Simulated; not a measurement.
# Nb_Mg in MgF2 (P4_2/mnm), charge +1, part 2 of 2

How does the lattice of MgF2 (P4_2/mnm) respond to Nb_Mg at charge +1, and which states lie at the filling edge? The model is a cell of 72 host atoms with 1 Mg taken out and 1 Nb put in.

Plane-wave PAW DFT, PBEsol; relaxation and single points of a defect supercell at fixed charge in a uniform background.

So far. Step 2 (Geometry, PBEsol): After 100 cycles the residual stands at 0.77, against 1.1 at cycle 51 and a least value of 0.56. The cap of 100 cycles in the input ended the loop.

## 4. Single point

Level of this step: plane-wave PAW DFT, PBEsol; single point of a charged defect supercell on the structure relaxed with PBEsol; PAW set soft_1.

Defect states can disperse in a cell of this size, so the energy is taken again at a 2×2×2 shifted mesh, on the relaxed structure. This run also reports how far each state near the gap is spread.

The sampling is now a 2×2×2 shifted mesh.

qp1.point/input.yaml

```yaml
crystal:
  checkpoint: "../qp1.relax_smeared.run"
  host: checkpoint
total_charge: 1
basis:
  ecutwfc: 420
  xc_grid: 2
hamiltonian:
  xc: pbesol
  pseudopotentials: { kind: paw, paw: { folder: soft_1 }, xc_functional: pbe }
kpoints:
  mp_grid: { grid: [2, 2, 2], shift: [0.5, 0.5, 0.5] }
scf:
  occupations: { method: fermi_dirac, width: 0.01 }
  max_iter: 100
output:
  forces: true
  eigenvalues: true
  charged_corrections:
    epsilon: [2.03, 2.03, 2.06]
    static_epsilon: [5.73, 5.73, 4.84]
    defect_position: [0.5, 0.5, 0.666667]
  eigenstates: { localisation: true }
  populations: true
checkpoint:
  read: "../qp1.relax_smeared.run"
  write: "../qp1.point.run"
  compress: false
  write_wavefunctions: false
  write_every: 100000
```

Launch:

```
$ dft run input.yaml --threads 4 --pin off --max-ram 15073MiB --backend cpu --events-out ev --progress --plain --runs-dir out
```

Numbers of over 12 decimals in the logs are rounded to 6 here.

Log:

```text
[...]
crystal.checkpoint: the structure is that of <dir>, a `relax` run, at its step 5: its result, under pbesol at a charge of 1 e; 72 atoms read, 0 with a starting moment; crystal.structure_sha256 for this input is
[...]
Crystal: 72 atoms, lattice volume = 791.292 Å³
Basis set: ecut = 420 eV, 15483 PW (Γ), exchange–correlation on 128×128×128 points (8 copies of the dense FFT grid, shifted against one another)
Bands: 361, of which v1, the nominal top of the filled ones, is band 289 counted from 1 (288 counted from 0)
Symmetry: 1 space group operations
[...]
k-points: 4 of 8 (time reversal used)
[...]
Stability of the state it starts from, as read at its close in the unpolarized treatment: not read negative (Ritz values of 1 − χ₀K, real part plus size of imaginary part, from 1.3 to 13, by its mixing steps under no symmetry)
[...]
SCF iter  11: F=-87015.559390 eV  HF=-87015.559391 eV  |F-HF|=6.69e-8  |Δ(HF+E_count)|=   8.89e-9  Δρ=2.86e-6  dr2=8.65e-8  ethr=1.73e-11  ⟨swp⟩=3.0  Hψ=2632  notcnv=0
SCF 1 converged in 11 iterations: F = -87015.559390 eV  dr2 = 8.65e-8
[...]
SCF converged after 11 iterations
Free energy (F): -87015.559390 eV
[...]
Internal energy: -87015.528769 eV  (E = F + TS)
E sigma→0 (E₀):  -87015.544080 eV
Entropy (-TS):   -0.030621 eV (-0.425 meV/atom)
Fermi energy:    7.856317 eV
[...]
--- Forces (eV/Å), atoms counted from 1 ---
  atom   1  Mg    -0.00740263    -0.00809376    -0.00140135
  atom   2  Mg     0.00202401     0.00123412     0.00326234
  [... 12 atoms left out ...]
  atom  15  F      0.01644813     0.01467951    -0.00208779
  [... 12 atoms left out ...]
  atom  28  F      0.00555800    -0.00527498    -0.00371481
  [... 4 atoms left out ...]
  atom  33  F      0.00047199     0.00556627     0.00036492
  atom  34  F      0.00577558    -0.00618045     0.00225075
  [... 13 atoms left out ...]
  atom  48  F     -0.00597695     0.00474245    -0.00350789
  [... 5 atoms left out ...]
  atom  54  F     -0.00620679     0.00619702     0.00474619
  [... 1 atom left out ...]
  atom  56  Mg     0.00287631    -0.00001605    -0.01000867
  [... 5 atoms left out ...]
  atom  62  Mg    -0.00029551     0.00168853     0.00775033
  [... 5 atoms left out ...]
  atom  68  Nb     0.00090323    -0.00137540    -0.00021296
  [... 2 atoms left out ...]
  atom  71  F     -0.01621894    -0.01754484     0.00167982
  [... 1 atom left out ...]
  max |Σ_I F_I| component: 7.45e-6 eV/Å
[...]
F Makov-Payne    = n/a  (the rows are of the electrons' constant alone; dft place-levels tells what screens the charge)
[...]
--- Band table (eV) ---
[...]
[... further k-points left out ...]
--- Löwdin populations: 72 sites ---
  site symbol       q [e]
     0     Mg      8.3422
     1     Mg      8.3413
  [... 12 atoms left out ...]
    14      F      7.5591
  [... 12 atoms left out ...]
    27      F      7.5984
  [... 4 atoms left out ...]
    32      F      7.7713
    33      F      7.5986
  [... 13 atoms left out ...]
    47      F      7.5985
  [... 5 atoms left out ...]
    53      F      7.5984
  [... 1 atom left out ...]
    55     Mg      8.3431
  [... 5 atoms left out ...]
    61     Mg      8.3431
  [... 5 atoms left out ...]
    67     Nb     11.6919
  [... 2 atoms left out ...]
    70      F      7.5593
  [... 1 atom left out ...]
  spilling = 0.004201 (of n_electrons = 578.000000)
```

It took 71 s on 4 threads of Intel Xeon 6975P-C (Granite Rapids), shared host; peak memory 5 GiB.

Under PBEsol at a 2×2×2 shifted mesh the largest force component on this structure is 0.02 eV/Å.

States next to the filling edge at the first k-point, on the run's own zero (eigenstates.tsv). The participation number counts the atoms that a state is spread over, of 72; bands count from 0.

| spin | band | energy (eV) | occupation | participation | largest share on | share |
| --- | --- | --- | --- | --- | --- | --- |
| both | 284 | 2.207 | 2.00 | 34.0 | F17 | 0.05 |
| both | 285 | 2.219 | 2.00 | 22.9 | F6 | 0.07 |
| both | 286 | 2.267 | 2.00 | 19.9 | F4 | 0.06 |
| both | 287 | 2.430 | 2.00 | 35.2 | F24 | 0.05 |
| both | 288 | 7.850 | 1.31 | 1.9 | Nb68 | 0.72 |
| both | 289 | 7.867 | 0.50 | 2.0 | Nb68 | 0.70 |
| both | 290 | 7.878 | 0.20 | 1.9 | Nb68 | 0.72 |
| both | 291 | 9.963 | 0.00 | 68.6 | Nb68 | 0.02 |
| both | 292 | 10.709 | 0.00 | 2.6 | Nb68 | 0.60 |
| both | 293 | 10.896 | 0.00 | 2.7 | Nb68 | 0.59 |
| both | 294 | 11.158 | 0.00 | 54.0 | F15 | 0.03 |

Valence electrons by atom (Löwdin), nearest atoms first, with the excess over far atoms of the same element, which can also hold differences between inequivalent host sites (the log counts sites from 0):

| atom | distance from the centre (Å) | electrons | excess |
| --- | --- | --- | --- |
| Nb68 | 0.01 | 11.692 | - |
| F71 | 2.01 | 7.559 | -0.215 |
| F15 | 2.02 | 7.559 | -0.215 |
| F28 | 2.08 | 7.598 | -0.176 |
| F34 | 2.08 | 7.599 | -0.176 |
| F48 | 2.09 | 7.599 | -0.176 |
| F54 | 2.09 | 7.598 | -0.176 |
| Mg62 | 3.14 | 8.343 | 0.001 |

From the caveats of place-levels on the PBEsol run of this state at a 2×2×2 shifted mesh, each cut to its opening words:

- charge +1: its alignment with the host at atomic sites is doubtful: the mean over the far sites moves by +0.0739 eV from their farther parts to their nearer, more than [...]
- charge +1: its displacements don't fall off away from the defect: farther atoms stand 0.02 Å off the host's places

## 5. Summary of results

| Quantity | Value |
| --- | --- |
| charge | +1 |
| total moment | none, the run has no spin polarisation |
| energy over the lowest state of this charge, uncorrected | 0.79 eV |
| energy gained in the first finished relaxation of this state as set up | 1.47 eV, from the randomly displaced start |
| largest displacement from the ideal sites | 0.09 Å |
| neighbours of Nb68 | F 2.02, F 2.02, F 2.08, F 2.08, F 2.09, F 2.09 Å |
| correction by place-levels, image charge and alignment (PBEsol) | 0.66 eV |
| move of Nb68 off its site | 0.00 Å |
| states at the filling edge | filled in part |

In words: At charge +1 the cell relaxes by 1.47 eV from its start (a figure that depends in part on that start) in its first finished relaxation; after the last one (PBEsol) atoms stand up to 0.09 Å from the ideal sites. place-levels (PBEsol) holds charge +1 at 2 μB (lowest) and 0 μB (0.79 eV over the lowest), and puts (+2/+1) at 3.04 eV and (+1/0) at 5.13 eV above the valence top, with a gap of 6.89 eV. Another run of this charge, with another spin or start, lies 0.79 eV lower under PBEsol at a 2×2×2 shifted mesh, so this is not the ground state. The energy fell by 1.466 eV from the randomly displaced start; against the sites as typed, F34 ends farthest off, by 0.09 Å, once the mean shift is taken out. Under PBEsol at a 2×2×2 shifted mesh, some levels at the filling edge are filled in part, under a smearing of 0.01 eV. Fixed occupations did not converge here, and a width of 0.01 eV did. Keep in mind: PBEsol makes the gap too small and tends to spread out bound carriers.

[Logs are printed without paths, hosts, clocks, repeated set-up lines and the standing remarks that a program may print on its own settings, such as how far it seeks lower states.]

[Hosts, paths, dates, database ids (printed as entryN), source tags and the programs' standing remarks are cut or masked in the printed files.]

[A defect's name tells the site on which it was built; relaxed atoms can leave that site.]

[For some hosts the program warned that the k-mesh of the response run may be too coarse for force constants and the static dielectric constant; such warnings are not shown here.]
